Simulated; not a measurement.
# Calculated records

```cif
data_pw
_symmetry_space_group_name_H-M 'Pnma'
_symmetry_Int_Tables_number 62
_cell_length_a 5.6878
_cell_length_b 3.2266
_cell_length_c 6.2228
_cell_angle_alpha 90.000
_cell_angle_beta 90.000
_cell_angle_gamma 90.000
_cell_volume 114.20
loop_
_atom_site_label
_atom_site_type_symbol
_atom_site_symmetry_multiplicity
_atom_site_Wyckoff_symbol
_atom_site_fract_x
_atom_site_fract_y
_atom_site_fract_z
_atom_site_occupancy
P1 P 4 c 0.81830 0.75000 0.56492 1
W1 W 4 c 0.98671 0.75000 0.18803 1
_calc_subject 'PW (Pnma): Migdal–Eliashberg transition temperature'
_calc_method 'DFT PBEsol, scalar-relativistic, plane waves, PAW; PAW set soft_1'
_calc_program 'unnamed code'
_calc_settings_of_one_run 'cutoff 420 eV, 6×12×6 k-mesh, Methfessel-Paxton occupations, smearing width 0.2 eV, 12×16×8 scattering mesh, 2×4×2 q-mesh, PAW set soft 1'
_calc_cost '6 runs, 5.3 min in all on 1 × NVIDIA GB200 with 16 threads of Arm Neoverse V2, shared host (the runs of this entry)'
_calc_notes 'The program’s warnings: phonon interpolation lacks quadrupole term. The resistivity is not converged: the component that moves most changes by 16 % between the two finest meshes at 300 K. No spin–orbit coupling, which matters for W. By the run’s own test λ is not converged in the fine mesh: it moves by 2 % between the two finest, and by up to 15 % in the other runs. The run’s transport test calls it not converged in the mesh; ρ(300 K) moves by 16 % in the component that moves most. μ* is a typed number, phonons are harmonic, and spin fluctuations are left out; at μ* = 0.13 McMillan’s formula turns 1 % in λ into about 6.8 % in Tc.'
_calc_meshes 'q 2×4×2, k 6×12×6, scattering 12×16×8'
_calc_coupling_constant_lambda '0.425'
_calc_log_mean_phonon_energy_omega_log '19.4 meV'
_calc_allen_dynes_tc_at_mu_star_0p1 '1.34 K'
_calc_allen_dynes_tc_at_mu_star_0p13 '0.649 K'
_calc_anisotropic_eliashberg_tc_at_mu_star_0p1 '1.26 K'
_calc_anisotropic_eliashberg_tc_at_mu_star_0p13 '0.618 K'
```

```cif
data_gerh
_symmetry_space_group_name_H-M 'Pnma'
_symmetry_Int_Tables_number 62
_cell_length_a 5.6306
_cell_length_b 3.3266
_cell_length_c 6.3625
_cell_angle_alpha 90.000
_cell_angle_beta 90.000
_cell_angle_gamma 90.000
_cell_volume 119.17
loop_
_atom_site_label
_atom_site_type_symbol
_atom_site_symmetry_multiplicity
_atom_site_Wyckoff_symbol
_atom_site_fract_x
_atom_site_fract_y
_atom_site_fract_z
_atom_site_occupancy
Ge1 Ge 4 c 0.80803 0.75000 0.56754 1
Rh1 Rh 4 c 0.99392 0.75000 0.20216 1
_calc_subject 'GeRh (Pnma): phonon-mediated transition temperature'
_calc_method 'DFT PBEsol, scalar-relativistic, plane waves, PAW; PAW set soft_1'
_calc_program 'unnamed code'
_calc_settings_of_one_run 'cutoff 420 eV, 6×12×6 k-mesh, Methfessel-Paxton occupations, smearing width 0.2 eV, 12×16×8 scattering mesh, 2×4×2 q-mesh, PAW set soft 1'
_calc_cost '5 runs, 6.2 min in all on 1 × NVIDIA GB200 with 16 threads of Arm Neoverse V2, shared host (the runs of this entry)'
_calc_notes 'The program’s warnings: phonon interpolation lacks quadrupole term. By the run’s own test λ is not converged in the fine mesh: it moves by 12 % between the two finest. The run’s transport test calls it not converged in the mesh; ρ(300 K) moves by 9 % in the component that moves most. μ* is a typed number, phonons are harmonic, and spin fluctuations are left out; at μ* = 0.13 McMillan’s formula turns 1 % in λ into about 2.7 % in Tc.'
_calc_meshes 'q 2×4×2, k 6×12×6, scattering 12×16×8'
_calc_coupling_constant_lambda '0.730'
_calc_log_mean_phonon_energy_omega_log '9.17 meV'
_calc_allen_dynes_tc_at_mu_star_0p1 '4.28 K'
_calc_allen_dynes_tc_at_mu_star_0p13 '3.32 K'
_calc_anisotropic_eliashberg_tc_at_mu_star_0p1 '4.39 K'
_calc_anisotropic_eliashberg_tc_at_mu_star_0p13 '3.45 K'
```

```cif
data_gept
_symmetry_space_group_name_H-M 'Pnma'
_symmetry_Int_Tables_number 62
_cell_length_a 5.8106
_cell_length_b 3.7684
_cell_length_c 6.1629
_cell_angle_alpha 90.000
_cell_angle_beta 90.000
_cell_angle_gamma 90.000
_cell_volume 134.95
loop_
_atom_site_label
_atom_site_type_symbol
_atom_site_symmetry_multiplicity
_atom_site_Wyckoff_symbol
_atom_site_fract_x
_atom_site_fract_y
_atom_site_fract_z
_atom_site_occupancy
Ge1 Ge 4 c 0.18621 0.25000 0.58914 1
Pt1 Pt 4 c 0.99791 0.25000 0.19212 1
_calc_subject 'Tc of GePt (Pnma) from its phonons'
_calc_method 'DFT PBE, scalar-relativistic, plane waves, PAW; PAW set soft_1'
_calc_program 'unnamed code'
_calc_settings_of_one_run 'cutoff 420 eV, 6×8×6 k-mesh, Methfessel-Paxton occupations, smearing width 0.2 eV, 12×16×8 scattering mesh, 2×4×2 q-mesh, PAW set soft 1'
_calc_cost '6 runs, 5.8 min in all on 1 × NVIDIA GB200 with 16 threads of Arm Neoverse V2, shared host (the runs of this entry)'
_calc_notes 'The program’s warnings: phonon interpolation lacks quadrupole term. No spin–orbit coupling, which matters for Pt. By the run’s own test the transition temperature is not converged in the fine mesh. The run’s transport test calls it not converged in the mesh; ρ(300 K) moves by 10 % in the component that moves most. μ* is a typed number, phonons are harmonic, and spin fluctuations are left out; at μ* = 0.13 McMillan’s formula turns 1 % in λ into about 8.8 % in Tc.'
_calc_meshes 'q 2×4×2, k 6×8×6, scattering 12×16×8'
_calc_coupling_constant_lambda '0.377'
_calc_log_mean_phonon_energy_omega_log '9.95 meV'
_calc_allen_dynes_tc_at_mu_star_0p1 '0.346 K'
_calc_allen_dynes_tc_at_mu_star_0p13 '0.132 K'
_calc_anisotropic_eliashberg_tc_at_mu_star_0p1 '0.366 K'
_calc_anisotropic_eliashberg_tc_at_mu_star_0p13 '0.153 K'
```

[Logs are printed without paths, hosts, clocks, repeated set-up lines and the standing remarks that a program may print on its own settings, such as how far it seeks lower states.]

[Hosts, paths, dates, database ids (printed as entryN), source tags and the programs' standing remarks are cut or masked in the printed files.]
